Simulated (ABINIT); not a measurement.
## CaC2 (I4/mmm): a self-consistent loop beyond G0W0, cycle by cycle

How far does self-consistency move the gap of CaC2 (I4/mmm)?

Program: ABINIT 10.8.3. Level of theory: PBEsol and many-body steps on it, plane waves. Results are calculated unless marked as measured.

Most raw output is cut from this account.

## (1) The structure

The structure is tetragonal, space group I4/mmm (No. 139). The conventional cell has a = 3.869 Å, b = 3.869 Å, c = 6.404 Å, α = 90.00°, β = 90.00°, γ = 90.00°. Nearest to Ca lie 10 C at 2.58 to 2.81 Å. C has 1 C at 1.25 Å and 5 Ca at 2.58 to 2.81 Å nearest. Farther neighbours are not listed.

The cell and positions are those that the Materials Project relaxed with its own functionals (PBE, PBE+U or r2SCAN), kept fixed.

## (2) Empty states on the mesh, 4×4×4 mesh, 57 bands

This step: ABINIT 10.8.3; DFT, PBEsol, plane waves, norm-conserving pseudopotentials.

The sums over transitions need many empty states on a uniform mesh; this step solves for them.

Contents of run.abi:

```
acell 3*1.0 Angstrom
rprim 
  -1.934298599400 1.934298599400 3.202111242500
  1.934298599400 -1.934298599400 3.202111242500
  1.934298599400 1.934298599400 -3.202111242500
ntypat 2
znucl 20 6
natom 3
typat 1 2 2
xred 
  0.000000000000 0.000000000000 0.000000000000
  0.597892720000 0.597892720000 0.000000000000
  0.402107280000 0.402107280000 0.000000000000
pp_dirpath "pseudos"
pseudos "Ca.upf, C.upf"
ecut 37
ngkpt 4 4 4
nshiftk 1
shiftk 0 0 0
kptopt 1
chksymbreak 0
iscf -2
irdden 1
istwfk *1
nband 57
nbdbuf 4
tolwfr 1e-09
nstep 60
prtvol 0
indata_prefix "in"
outdata_prefix "out"
tmpdata_prefix "tmp"
```

Run with:

```
> OMP_NUM_THREADS=1 mpirun -n 4 abinit run.abi > log
```

Wall time 38 s (4 MPI ranks of Intel Xeon Platinum 8259CL at 2.50GHz (Skylake/Cascade Lake), shared host); peak memory 0.33 GiB.

This step gave:

| Property | Result |
| --- | --- |
| gap | 1.205 eV |
| k of the valence top | 0.5, 0.5, 0.5 |
| k of the conduction bottom | 0.5, 0.5, 0 |
| least direct gap | 2.264 eV |
| k points computed | 13 |
| lowest point of the top converged band, above the valence top | 44.28 eV |

On this mesh the gap is 1.205 eV.

The density comes from a self-consistent run that is not shown.

## (3) Screening, 4×4×4 mesh, 53 bands, screening to 106.1 eV

The RPA dielectric matrix is built and inverted for each q.

This step: RPA screening on PBEsol, plane waves, norm-conserving pseudopotentials.

run.abi: that of step 2 with these lines changed.

```diff
@@ -21,10 +21,11 @@
 chksymbreak 0
-iscf -2
-irdden 1
 istwfk *1
-nband 57
-nbdbuf 4
-tolwfr 1e-09
-nstep 60
-prtvol 0
+occopt 1
+irdwfk 1
+optdriver 3
+nband 53
+ecuteps 3.9
+inclvkb 2
+awtr 1
+symchi 1
 indata_prefix "in"
```

It took 2.8 min on 4 MPI ranks; peak memory 1.9 GiB.

Numbers from this step:

| Item | Value |
| --- | --- |
| ε∞ with local fields, on this mesh, along the program's q direction | 3.571 |
| the same without local fields | 4.162 |
| plasma frequency | 22.76 eV |
| plane waves in the screening matrix | 129 |

Local fields lower ε∞ by 14 %. On a Γ-centred mesh this coarse the value itself is usually too large, while a short band sum pulls it down.

## (4) G0W0

The self-energy is evaluated for the states that the input lists, and the levels follow from it, in one-shot runs by the linearised quasiparticle equation.

This step: G0W0 on PBEsol, plane waves, norm-conserving pseudopotentials.

run.abi: that of step 3 with these lines changed.

```diff
@@ -24,8 +24,19 @@
 irdwfk 1
-optdriver 3
+optdriver 4
 nband 53
+gwcalctyp 0
+ecutsigx 37
+symsigma 1
+nkptgw 3
+kptgw 
+  0.5000000000 0.5000000000 0.5000000000
+  0.5000000000 0.5000000000 0.0000000000
+  0.0000000000 0.0000000000 0.0000000000
+bdgw 
+  7 11
+  8 11
+  8 11
 ecuteps 3.9
-inclvkb 2
-awtr 1
-symchi 1
+irdscr 1
+ppmodel 1
 indata_prefix "in"
```

The job ended after 33 s (4 MPI ranks; peak memory 1.9 GiB; 2.2 min of CPU time).

Numbers from this step:

```yaml
g0w0_gap_on_the_points_computed: 2.977 eV
starting_gap_on_the_mesh: 1.205 eV
k_of_the_valence_top: 0.5, 0.5, 0.5
k_of_the_conduction_bottom: 0.5, 0.5, 0
z_at_the_valence_top: 0.778
z_at_the_conduction_bottom: 0.823
least_direct_g0w0_gap_on_the_computed_points: 4.220 eV
```

The gap on the mesh goes from 1.21 eV to 2.98 eV, a correction of +1.77 eV.

## (5) evGW0, cycle 1

This step: evGW0 on PBEsol, plane waves, norm-conserving pseudopotentials.

run.abi: that of step 4 with these lines changed.

```diff
@@ -26,14 +26,34 @@
 nband 53
-gwcalctyp 0
+gwcalctyp 10
 ecutsigx 37
 symsigma 1
-nkptgw 3
+nkptgw 13
 kptgw 
+  0.0000000000 0.0000000000 0.0000000000
+  0.2500000000 0.0000000000 0.0000000000
+  0.5000000000 0.0000000000 0.0000000000
+  0.2500000000 0.2500000000 0.0000000000
+  0.5000000000 0.2500000000 0.0000000000
+  -0.2500000000 0.2500000000 0.0000000000
+  0.5000000000 0.5000000000 0.0000000000
+  0.2500000000 0.2500000000 0.2500000000
+  -0.2500000000 0.2500000000 0.2500000000
+  0.5000000000 0.5000000000 0.2500000000
+  -0.2500000000 0.5000000000 0.2500000000
+  -0.2500000000 -0.2500000000 0.2500000000
   0.5000000000 0.5000000000 0.5000000000
-  0.5000000000 0.5000000000 0.0000000000
-  0.0000000000 0.0000000000 0.0000000000
 bdgw 
-  7 11
-  8 11
-  8 11
+  1 14
+  1 14
+  1 14
+  1 14
+  1 14
+  1 14
+  1 14
+  1 14
+  1 14
+  1 14
+  1 14
+  1 14
+  1 14
 ecuteps 3.9
```

The job ended after 11 min (4 MPI ranks; peak memory 5.3 GiB).

Numbers from this step:

| Quantity | Value |
| --- | --- |
| quasiparticle gap on the mesh | 3.392 eV |
| gap of the density functional on the mesh | 1.205 eV |
| k of the valence top | 0.5, 0.5, 0.5 |
| k of the conduction bottom | 0.5, 0.5, 0 |
| Z at the valence top | 0.778 |
| Z at the conduction bottom | 0.823 |
| least direct quasiparticle gap on the computed points | 4.692 eV |

Against G0W0 in ABINIT (4×4×4 mesh, 53 bands, screening to 106.1 eV, Godby-Needs plasmon pole), the gap moves by +0.415 eV. This first cycle still uses the starting levels; it takes the full correction, at all points of the mesh, and its linearised value is 2.977 eV.

## (6) evGW0, cycle 2

The corrected levels of the last cycle go back in.

run.abi: that of step 5 with these lines changed.

```diff
@@ -61,2 +61,3 @@
 ppmodel 1
+irdqps 1
 indata_prefix "in"
```

It took 10 min on 4 MPI ranks; peak memory 5.3 GiB.

This step gave:

- quasiparticle gap on the mesh: 3.261 eV
- gap of the density functional on the mesh: 1.205 eV
- k of the valence top: 0.5, 0.5, 0.5
- k of the conduction bottom: 0.5, 0.5, 0
- least direct quasiparticle gap on the computed points: 4.521 eV

Against the cycle before, the gap moves by −0.131 eV.

## (7) evGW0, cycle 3

run.abi is that of step 6.

Elapsed: 10 min, on 4 MPI ranks; peak memory 5.3 GiB; 41 min of CPU time.

Numbers from this step:

| Item | Value |
| --- | --- |
| quasiparticle gap on the mesh | 3.261 eV |
| gap of the density functional on the mesh | 1.205 eV |
| k of the valence top | 0.5, 0.5, 0.5 |
| k of the conduction bottom | 0.5, 0.5, 0 |
| least direct quasiparticle gap on the computed points | 4.529 eV |

Against the cycle before, the gap moves by +0.000 eV.

## (8) Screening, 4×4×4 mesh, 53 bands, screening to 106.1 eV

This step: RPA screening on PBEsol, plane waves, norm-conserving pseudopotentials.

Contents of run.abi:

```
acell 3*1.0 Angstrom
rprim 
  -1.934298599400 1.934298599400 3.202111242500
  1.934298599400 -1.934298599400 3.202111242500
  1.934298599400 1.934298599400 -3.202111242500
ntypat 2
znucl 20 6
natom 3
typat 1 2 2
xred 
  0.000000000000 0.000000000000 0.000000000000
  0.597892720000 0.597892720000 0.000000000000
  0.402107280000 0.402107280000 0.000000000000
pp_dirpath "pseudos"
pseudos "Ca.upf, C.upf"
ecut 37
ngkpt 4 4 4
nshiftk 1
shiftk 0 0 0
kptopt 1
chksymbreak 0
istwfk *1
occopt 1
irdwfk 1
optdriver 3
nband 53
ecuteps 3.9
inclvkb 2
awtr 1
symchi 1
gwcalctyp 10
mbpt_sciss 2.509 eV
nqptdm 1
qptdm 
  0 0 0
indata_prefix "in"
outdata_prefix "out"
tmpdata_prefix "tmp"
```

It took 13 s on 4 MPI ranks; peak memory 1.9 GiB.

This step gave:

```
ε∞ with local fields, on this mesh, along the program's q direction : 2.969
the same without local fields                                       : 3.361
plasma frequency                                                    : 22.76 eV
plane waves in the screening matrix                                 : 129
```

This screening uses the functional's bands under a rigid shift, the mean opening of the cycle before.

## (9) Screening, 4×4×4 mesh, 53 bands, screening to 106.1 eV

This step: RPA screening on PBEsol from quasiparticle energies, plane waves, norm-conserving pseudopotentials.

run.abi: that of step 8 with these lines changed.

```diff
@@ -30,7 +30,18 @@
 symchi 1
+irdqps 1
 gwcalctyp 10
-mbpt_sciss 2.509 eV
-nqptdm 1
+nqptdm 12
 qptdm 
-  0 0 0
+  0.2500000000 0.0000000000 0.0000000000
+  0.5000000000 0.0000000000 0.0000000000
+  0.2500000000 0.2500000000 0.0000000000
+  0.5000000000 0.2500000000 0.0000000000
+  -0.2500000000 0.2500000000 0.0000000000
+  0.5000000000 0.5000000000 0.0000000000
+  0.2500000000 0.2500000000 0.2500000000
+  -0.2500000000 0.2500000000 0.2500000000
+  0.5000000000 0.5000000000 0.2500000000
+  -0.2500000000 0.5000000000 0.2500000000
+  -0.2500000000 -0.2500000000 0.2500000000
+  0.5000000000 0.5000000000 0.5000000000
 indata_prefix "in"
```

Contents of mrgscr.stdin:

```
2
merged
q0_SCR
out_SCR
1
```

Run with:

```
> OMP_NUM_THREADS=1 mpirun -n 4 abinit run.abi > log; mrgscr < mrgscr.stdin
```

Wall time 3 min (4 MPI ranks); peak memory 1.9 GiB.

Numbers from this step:

```yaml
plasma_frequency: 22.76 eV
plane_waves_in_the_screening_matrix: 129
```

This screening reads the quasiparticle levels of the cycle before.

## (10) evGW, cycle 1

This step: evGW on PBEsol, plane waves, norm-conserving pseudopotentials.

run.abi: that of step 9 with these lines changed.

```diff
@@ -24,12 +24,10 @@
 irdwfk 1
-optdriver 3
+optdriver 4
 nband 53
-ecuteps 3.9
-inclvkb 2
-awtr 1
-symchi 1
-irdqps 1
 gwcalctyp 10
-nqptdm 12
-qptdm 
+ecutsigx 37
+symsigma 1
+nkptgw 13
+kptgw 
+  0.0000000000 0.0000000000 0.0000000000
   0.2500000000 0.0000000000 0.0000000000
@@ -46,2 +44,20 @@
   0.5000000000 0.5000000000 0.5000000000
+bdgw 
+  1 14
+  1 14
+  1 14
+  1 14
+  1 14
+  1 14
+  1 14
+  1 14
+  1 14
+  1 14
+  1 14
+  1 14
+  1 14
+ecuteps 3.9
+irdscr 1
+ppmodel 1
+irdqps 1
 indata_prefix "in"
```

Run with:

```
> OMP_NUM_THREADS=1 mpirun -n 4 abinit run.abi > log
```

The job ended after 10 min (4 MPI ranks; peak memory 5.4 GiB).

Numbers from this step:

* quasiparticle gap on the mesh: 3.721 eV
* gap of the density functional on the mesh: 1.205 eV
* k of the valence top: 0.5, 0.5, 0.5
* k of the conduction bottom: 0.5, 0.5, 0
* least direct quasiparticle gap on the computed points: 5.02 eV

Against G0W0 in ABINIT (4×4×4 mesh, 53 bands, screening to 106.1 eV, Godby-Needs plasmon pole), the gap moves by +0.744 eV.

## (11) Screening, 4×4×4 mesh, 53 bands, screening to 106.1 eV

This step: RPA screening on PBEsol, plane waves, norm-conserving pseudopotentials.

Contents of run.abi:

```
acell 3*1.0 Angstrom
rprim 
  -1.934298599400 1.934298599400 3.202111242500
  1.934298599400 -1.934298599400 3.202111242500
  1.934298599400 1.934298599400 -3.202111242500
ntypat 2
znucl 20 6
natom 3
typat 1 2 2
xred 
  0.000000000000 0.000000000000 0.000000000000
  0.597892720000 0.597892720000 0.000000000000
  0.402107280000 0.402107280000 0.000000000000
pp_dirpath "pseudos"
pseudos "Ca.upf, C.upf"
ecut 37
ngkpt 4 4 4
nshiftk 1
shiftk 0 0 0
kptopt 1
chksymbreak 0
istwfk *1
occopt 1
irdwfk 1
optdriver 3
nband 53
ecuteps 3.9
inclvkb 2
awtr 1
symchi 1
gwcalctyp 10
mbpt_sciss 3.029 eV
nqptdm 1
qptdm 
  0 0 0
indata_prefix "in"
outdata_prefix "out"
tmpdata_prefix "tmp"
```

It took 14 s on 4 MPI ranks; peak memory 1.8 GiB.

Numbers from this step:

| Quantity | Value |
| --- | --- |
| ε∞ with local fields, on this mesh, along the program's q direction | 2.883 |
| the same without local fields | 3.249 |
| plasma frequency | 22.76 eV |
| plane waves in the screening matrix | 129 |

This screening uses the functional's bands under a rigid shift, the mean opening of the cycle before.

## (12) Screening, 4×4×4 mesh, 53 bands, screening to 106.1 eV

This step: RPA screening on PBEsol from quasiparticle energies, plane waves, norm-conserving pseudopotentials.

run.abi: that of step 11 with these lines changed.

```diff
@@ -30,7 +30,18 @@
 symchi 1
+irdqps 1
 gwcalctyp 10
-mbpt_sciss 3.029 eV
-nqptdm 1
+nqptdm 12
 qptdm 
-  0 0 0
+  0.2500000000 0.0000000000 0.0000000000
+  0.5000000000 0.0000000000 0.0000000000
+  0.2500000000 0.2500000000 0.0000000000
+  0.5000000000 0.2500000000 0.0000000000
+  -0.2500000000 0.2500000000 0.0000000000
+  0.5000000000 0.5000000000 0.0000000000
+  0.2500000000 0.2500000000 0.2500000000
+  -0.2500000000 0.2500000000 0.2500000000
+  0.5000000000 0.5000000000 0.2500000000
+  -0.2500000000 0.5000000000 0.2500000000
+  -0.2500000000 -0.2500000000 0.2500000000
+  0.5000000000 0.5000000000 0.5000000000
 indata_prefix "in"
```

mrgscr.stdin is that of step 9.

Run with:

```
> OMP_NUM_THREADS=1 mpirun -n 4 abinit run.abi > log; mrgscr < mrgscr.stdin
```

It took 3.7 min on 4 MPI ranks; peak memory 1.9 GiB; 15 min of CPU time.

This step gave:

| Item | Value |
| --- | --- |
| plasma frequency | 22.76 eV |
| plane waves in the screening matrix | 129 |

This screening reads the quasiparticle levels of the cycle before.

## (13) evGW, cycle 2

This step: evGW on PBEsol, plane waves, norm-conserving pseudopotentials.

run.abi: that of step 12 with these lines changed.

```diff
@@ -24,12 +24,10 @@
 irdwfk 1
-optdriver 3
+optdriver 4
 nband 53
-ecuteps 3.9
-inclvkb 2
-awtr 1
-symchi 1
-irdqps 1
 gwcalctyp 10
-nqptdm 12
-qptdm 
+ecutsigx 37
+symsigma 1
+nkptgw 13
+kptgw 
+  0.0000000000 0.0000000000 0.0000000000
   0.2500000000 0.0000000000 0.0000000000
@@ -46,2 +44,20 @@
   0.5000000000 0.5000000000 0.5000000000
+bdgw 
+  1 14
+  1 14
+  1 14
+  1 14
+  1 14
+  1 14
+  1 14
+  1 14
+  1 14
+  1 14
+  1 14
+  1 14
+  1 14
+ecuteps 3.9
+irdscr 1
+ppmodel 1
+irdqps 1
 indata_prefix "in"
```

Run with:

```
> OMP_NUM_THREADS=1 mpirun -n 4 abinit run.abi > log
```

Elapsed: 10 min, on 4 MPI ranks; peak memory 5.4 GiB; 42 min of CPU time.

This step gave:

```
quasiparticle gap on the mesh                         : 3.777 eV
gap of the density functional on the mesh             : 1.205 eV
k of the valence top                                  : 0.5, 0.5, 0.5
k of the conduction bottom                            : 0.5, 0.5, 0
least direct quasiparticle gap on the computed points : 5.079 eV
```

Against the cycle before, the gap moves by +0.056 eV.

## (14) Screening, 4×4×4 mesh, 53 bands, screening to 106.1 eV

This step: RPA screening on PBEsol, plane waves, norm-conserving pseudopotentials.

Contents of run.abi:

```
acell 3*1.0 Angstrom
rprim 
  -1.934298599400 1.934298599400 3.202111242500
  1.934298599400 -1.934298599400 3.202111242500
  1.934298599400 1.934298599400 -3.202111242500
ntypat 2
znucl 20 6
natom 3
typat 1 2 2
xred 
  0.000000000000 0.000000000000 0.000000000000
  0.597892720000 0.597892720000 0.000000000000
  0.402107280000 0.402107280000 0.000000000000
pp_dirpath "pseudos"
pseudos "Ca.upf, C.upf"
ecut 37
ngkpt 4 4 4
nshiftk 1
shiftk 0 0 0
kptopt 1
chksymbreak 0
istwfk *1
occopt 1
irdwfk 1
optdriver 3
nband 53
ecuteps 3.9
inclvkb 2
awtr 1
symchi 1
gwcalctyp 10
mbpt_sciss 3.091 eV
nqptdm 1
qptdm 
  0 0 0
indata_prefix "in"
outdata_prefix "out"
tmpdata_prefix "tmp"
```

It took 11 s on 4 MPI ranks; peak memory 1.6 GiB; 45 s of CPU time.

Numbers from this step:

| Property | Result |
| --- | --- |
| ε∞ with local fields, on this mesh, along the program's q direction | 2.873 |
| the same without local fields | 3.236 |
| plasma frequency | 22.76 eV |
| plane waves in the screening matrix | 129 |

This screening uses the functional's bands under a rigid shift, the mean opening of the cycle before.

## (15) Screening, 4×4×4 mesh, 53 bands, screening to 106.1 eV

This step: RPA screening on PBEsol from quasiparticle energies, plane waves, norm-conserving pseudopotentials.

run.abi: that of step 14 with these lines changed.

```diff
@@ -30,7 +30,18 @@
 symchi 1
+irdqps 1
 gwcalctyp 10
-mbpt_sciss 3.091 eV
-nqptdm 1
+nqptdm 12
 qptdm 
-  0 0 0
+  0.2500000000 0.0000000000 0.0000000000
+  0.5000000000 0.0000000000 0.0000000000
+  0.2500000000 0.2500000000 0.0000000000
+  0.5000000000 0.2500000000 0.0000000000
+  -0.2500000000 0.2500000000 0.0000000000
+  0.5000000000 0.5000000000 0.0000000000
+  0.2500000000 0.2500000000 0.2500000000
+  -0.2500000000 0.2500000000 0.2500000000
+  0.5000000000 0.5000000000 0.2500000000
+  -0.2500000000 0.5000000000 0.2500000000
+  -0.2500000000 -0.2500000000 0.2500000000
+  0.5000000000 0.5000000000 0.5000000000
 indata_prefix "in"
```

mrgscr.stdin is that of step 12.

Run with:

```
> OMP_NUM_THREADS=1 mpirun -n 4 abinit run.abi > log; mrgscr < mrgscr.stdin
```

It took 2.6 min on 4 MPI ranks; peak memory 1.9 GiB.

Numbers from this step:

| Property | Result |
| --- | --- |
| plasma frequency | 22.76 eV |
| plane waves in the screening matrix | 129 |

This screening reads the quasiparticle levels of the cycle before.

## (16) evGW, cycle 3

This step: evGW on PBEsol, plane waves, norm-conserving pseudopotentials.

run.abi: that of step 15 with these lines changed.

```diff
@@ -24,12 +24,10 @@
 irdwfk 1
-optdriver 3
+optdriver 4
 nband 53
-ecuteps 3.9
-inclvkb 2
-awtr 1
-symchi 1
-irdqps 1
 gwcalctyp 10
-nqptdm 12
-qptdm 
+ecutsigx 37
+symsigma 1
+nkptgw 13
+kptgw 
+  0.0000000000 0.0000000000 0.0000000000
   0.2500000000 0.0000000000 0.0000000000
@@ -46,2 +44,20 @@
   0.5000000000 0.5000000000 0.5000000000
+bdgw 
+  1 14
+  1 14
+  1 14
+  1 14
+  1 14
+  1 14
+  1 14
+  1 14
+  1 14
+  1 14
+  1 14
+  1 14
+  1 14
+ecuteps 3.9
+irdscr 1
+ppmodel 1
+irdqps 1
 indata_prefix "in"
```

Run with:

```
> OMP_NUM_THREADS=1 mpirun -n 4 abinit run.abi > log
```

Wall time 9.2 min (4 MPI ranks); peak memory 5.3 GiB.

Numbers from this step:

```yaml
quasiparticle_gap_on_the_mesh: 3.781 eV
gap_of_the_density_functional_on_the_mesh: 1.205 eV
k_of_the_valence_top: 0.5, 0.5, 0.5
k_of_the_conduction_bottom: 0.5, 0.5, 0
least_direct_quasiparticle_gap_on_the_computed_points: 5.083 eV
```

Against the cycle before, the gap moves by +0.004 eV.

## (17) Side by side

Times are wall times on 4 MPI ranks of Intel Xeon Platinum 8259CL at 2.50GHz (Skylake/Cascade Lake), shared host. The host was busy with other work, so they are no guide to cost. A run's time includes the screening step that it read.

```csv
run,mesh,bands,screening cutoff (eV),DFT gap (eV),gap on the mesh (eV),direct (eV),ε∞ used,time
G0W0,4×4×4,53,106.1,1.205,2.977,4.220,3.57,3.3 min
"evGW0, cycle 1",4×4×4,53,106.1,1.205,3.392,4.692,3.57,13 min
"evGW0, cycle 2",4×4×4,53,106.1,1.205,3.261,4.521,3.57,13 min
"evGW0, cycle 3",4×4×4,53,106.1,1.205,3.261,4.529,3.57,13 min
"evGW, cycle 1",4×4×4,53,106.1,1.205,3.721,5.020,2.97,14 min
"evGW, cycle 2",4×4×4,53,106.1,1.205,3.777,5.079,2.88,14 min
"evGW, cycle 3",4×4×4,53,106.1,1.205,3.781,5.083,2.87,12 min
```

## (18) Results

- G0W0: 2.977 eV
- evGW0, cycle 1: 3.392 eV
- evGW0, cycle 2: 3.261 eV
- evGW0, cycle 3: 3.261 eV
- evGW, cycle 1: 3.721 eV
- evGW, cycle 2: 3.777 eV
- evGW, cycle 3: 3.781 eV
- known limits: not at the basis limit; coarse k mesh

Only the bands that the input lists are updated; the others, empty or deep, keep the functional's energies or take a rigid shift. The evGW loop starts from the last levels of evGW0, so its cycles and time come on top of those. evGW0 ends at 3.26 eV, +0.28 eV from G0W0, after 3 cycles that took 31 min beside the first screening; the last moved the gap by 0.000 eV. evGW ends at 3.78 eV, +0.80 eV from G0W0, after 3 cycles that took 40 min beside the first screening; the last moved the gap by 0.004 eV. The first cycle of evGW0 takes the full correction, without the factor Z, so it overshoots the one-shot value. Bands and cutoff are finite, so the gap is not at the basis limit. The miss can reach some tenths of an eV and take either sign; the mesh is an error of its own. The 4×4×4 mesh is coarse for this cell, which bears on the long-range parts of exchange and screening. In the updated screening the q = 0 part is built from Kohn-Sham bands under a rigid shift, the other q from the quasiparticle levels.

[Paths, hosts, dates, memory and timing lines, banners, echoed tables and standing remarks are left out of the program output.]

[Logs are printed without paths, hosts, clocks, repeated set-up lines and the standing remarks that a program may print on its own settings, such as how far it seeks lower states.]

[Runs of the session that timed out or met a known fault of the program may be left out.]

[Hosts, paths, dates, database ids (printed as entryN), source tags and the programs' standing remarks are cut or masked in the printed files.]

[G0W0 gaps are taken among the corrected bands and points alone; a level outside them can change the order at an edge.]

[Where the unnamed code stands beside ABINIT at settings called matched, ABINIT's density can come from a denser mesh and the files from another edition; pairs whose starting gaps differed by over 0.03 eV were left out, so agreement reads better than it is.]
